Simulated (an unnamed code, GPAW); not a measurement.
# IrS (model structure): what the settings do to the optical spectrum, part 2 of 2

Aim: to see which settings the spectrum of IrS (model structure) depends on. The structure is a model built here, which may or may not match a known phase. The cell is first relaxed with the unnamed code.

GPAW 26.7.0; DFT, RPBE, plane-wave PAW (GPAW data sets), scalar-relativistic, RPA, optical limit.

So far. Step 3 (Ground state): There are states at the Fermi level within the smearing, so the occupations stay smeared and the carriers get a Drude term. Step 6 (Tetrahedron sum): The strongest peak goes from 3.55 to 3.57 eV.

## 8. Broadening, 0.02 eV

The broadening is typed; it stands in for lifetimes and for the finite mesh, and it sets peak heights.

df.py

```python
from gpaw.response.df import DielectricFunction

df = DielectricFunction('full.gpw', frequencies={'type': 'nonlinear', 'domega0': 0.03, 'omega2': 8},
                        ecut=50,
                        eta=0.02,
                        nbands=68,
                        truncation='2D',
                        rate=0.05,
                        txt='df.txt')
for direction in ['x']:
    df.get_polarizability(xc='RPA', direction=direction, filename=f'df_{direction}.csv')
```

On the command line:

```sh
OMP_NUM_THREADS=1 python df.py
```

Log:

```text
Using integrator: PointIntegrator
NonLinearFrequencyDescriptor(from 0.000 to 69.002 eV, 504 points)
Nonperiodic BCs:  [False False  True]
Using integrator: PointIntegrator
NonLinearFrequencyDescriptor(from 0.000 to 69.002 eV, 504 points)
Nonperiodic BCs:  [False False  True]
Using integrator: PointIntegrator

Calculating chi0 body with:
    Ground state adapter containing:
    Number of spins: 1
    Number of kpoints: 400
    Number of irreducible kpoints: 66
    Number of completely occupied states: 20
    Number of partially occupied states: 24

[...]
Integral kind: spectral function wings

Calculating drude chi0 with:
    Number of frequency points:504
    Plasma frequency decay rate: 0.05 eV

    Ground state adapter containing:
    Number of spins: 1
    Number of kpoints: 400
    Number of irreducible kpoints: 66
    Number of completely occupied states: 20
    Number of partially occupied states: 24

Symmetries of q_c:
    Direct symmetries (Uq -> q): 8
    Indirect symmetries (TUq -> q): 8
In total 16 allowed symmetries.

66 groups of equivalent kpoints. 83.5% reduction.

Integral kind: intraband
Plasma frequency:
[[2.58-0.j 0.  +0.j 0.  -0.j]
 [0.  +0.j 2.58-0.j 0.  +0.j]
 [0.  -0.j 0.  +0.j 0.  -0.j]]
```

The sum runs over mesh points 0.08 Å⁻¹ apart with no interpolation, so peaks are partly noise of the mesh, and the Drude plasma energy, a sum over the Fermi surface, isn't converged.

The absorbance of the free sheet has structure finer than the step of the table below, so its rows give means over 0.5 eV, whole bins alone (the curve runs from 0.305 to 16.4 eV). Peaks (eV: height): base run 3.55: 11.5, 4.42: 8.99, 6.12: 9.53, 8.03: 6.66, 9.55: 10.6, 10.59: 10.5; broadening, 0.02 eV 3.26: 12.6, 3.55: 13.1, 4.42: 12.0, 6.12: 11.9, 9.55: 12.3, 9.89: 11.8, 10.59: 11.7.

The runs together. The absorbance of the free sheet by photon energy; means over each step:

```tsv
photon energy (eV)	base run (%)	broadening, 0.02 eV (%)
1.0	2.59	2.74
1.5	3.34	3.47
2.0	5.05	5.06
2.5	7.20	7.43
3.0	9.75	10.2
3.5	11.2	12.0
4.0	8.13	7.62
4.5	7.80	7.91
5.0	6.48	6.41
5.5	5.53	4.98
6.0	8.18	8.62
6.5	8.18	8.41
7.0	6.25	6.02
7.5	5.58	5.32
8.0	6.08	6.10
8.5	6.08	5.74
9.0	7.76	7.79
9.5	9.84	10.2
10.0	9.68	9.67
10.5	10.1	10.5
11.0	9.30	9.48
11.5	7.59	7.50
12.0	6.63	6.62
12.5	5.48	5.16
13.0	6.10	6.21
13.5	5.76	5.70
14.0	5.63	5.50
14.5	5.95	6.06
15.0	5.37	5.27
15.5	5.45	5.47
16.0	5.40	5.49
```

## 9. Fewer bands

Transitions reach only as high as the empty bands summed, and the bands left out also lower the static response.

df.py: that of step 8 with these lines changed.

```diff
@@ -4,4 +4,4 @@
                         ecut=50,
-                        eta=0.02,
-                        nbands=68,
+                        eta=0.1,
+                        nbands=36,
                         truncation='2D',
```

On the command line:

```sh
OMP_NUM_THREADS=1 python df.py
```

Log:

```text
Using integrator: PointIntegrator
NonLinearFrequencyDescriptor(from 0.000 to 59.487 eV, 487 points)
Nonperiodic BCs:  [False False  True]
Using integrator: PointIntegrator
NonLinearFrequencyDescriptor(from 0.000 to 59.487 eV, 487 points)
Nonperiodic BCs:  [False False  True]
Using integrator: PointIntegrator

Calculating chi0 body with:
    Ground state adapter containing:
    Number of spins: 1
    Number of kpoints: 400
    Number of irreducible kpoints: 66
    Number of completely occupied states: 20
    Number of partially occupied states: 24

[...]
Integral kind: spectral function wings

Calculating drude chi0 with:
    Number of frequency points:487
    Plasma frequency decay rate: 0.05 eV

    Ground state adapter containing:
    Number of spins: 1
    Number of kpoints: 400
    Number of irreducible kpoints: 66
    Number of completely occupied states: 20
    Number of partially occupied states: 24

Symmetries of q_c:
    Direct symmetries (Uq -> q): 8
    Indirect symmetries (TUq -> q): 8
In total 16 allowed symmetries.

66 groups of equivalent kpoints. 83.5% reduction.

Integral kind: intraband
Plasma frequency:
[[2.58-0.j 0.  +0.j 0.  -0.j]
 [0.  +0.j 2.58-0.j 0.  +0.j]
 [0.  -0.j 0.  +0.j 0.  -0.j]]
```

Read-outs, printed or worked out from the files:

```
strongest absorbance peak : 3.575 eV
peak absorbance           : 11.58 %
```

The runs together. Absorbance of the free sheet against photon energy; read off at these points:

```tsv
photon energy (eV)	base run (%)	fewer bands (%)
0.50	2.99	2.99
1.00	2.58	2.57
1.50	3.01	3.00
2.00	4.93	4.93
2.50	7.00	7.00
3.00	9.74	9.75
3.50	11.4	11.4
3.59	11.5	11.6
4.00	7.88	8.17
4.42	8.98	9.13
4.50	7.90	8.03
5.00	6.41	6.46
5.50	5.46	-
6.00	8.49	-
6.12	9.52	-
6.50	8.11	-
7.00	6.10	-
7.50	5.53	-
8.00	6.66	-
8.50	6.17	-
9.00	7.67	-
9.50	10.3	-
10.00	9.39	-
10.50	10.2	-
10.59	10.5	-
11.00	9.39	-
11.50	7.61	-
12.00	6.64	-
12.50	5.36	-
13.00	6.32	-
13.50	5.66	-
14.00	5.59	-
14.50	6.15	-
15.00	5.37	-
15.50	5.38	-
16.00	5.35	-
```

The strongest peak goes from 3.55 to 3.57 eV.

## 10. Results

| Property | Result |
| --- | --- |
| strongest absorbance peak | 3.55 eV |
| peak absorbance | 11.5 % |

**Reading.** In the base run the highest peak of the absorbance, the carriers’ rise at the lowest energies apart, is 11.5 % of normally incident light, at 3.55 eV (E ∥ x, up to 16 eV). The carriers' damping of 0.05 eV is typed, not computed; it shapes the response at the lowest energies. The run has no spin polarisation; magnetic order or correlation, untested here, could change the spectrum. Spin-orbit coupling is left out although heavy atoms are present. The sum runs over mesh points, so small or evenly spaced maxima can still be ripples of the mesh. The curves end at 16 eV, about where the summed bands run out. GPAW gives the polarisability directly, with the Coulomb interaction cut off across the sheet. In this version of GPAW the matrix elements of the optical limit are incomplete, which can lower ε − 1 by up to a tenth where first-row anions or d states rule, and shift it by more in d metals. GPAW's carrier term has the form −ωp²/(ω + i·rate)², which damps like twice the rate and fails at low energy, so the curves leave the lowest energies out.

[Machine, clock and banner lines and Python warnings are left out of the logs.]

[Logs are printed without paths, hosts, clocks, repeated set-up lines and the standing remarks that a program may print on its own settings, such as how far it seeks lower states.]

[Hosts, paths, dates, database ids (printed as entryN), source tags and the programs' standing remarks are cut or masked in the printed files.]
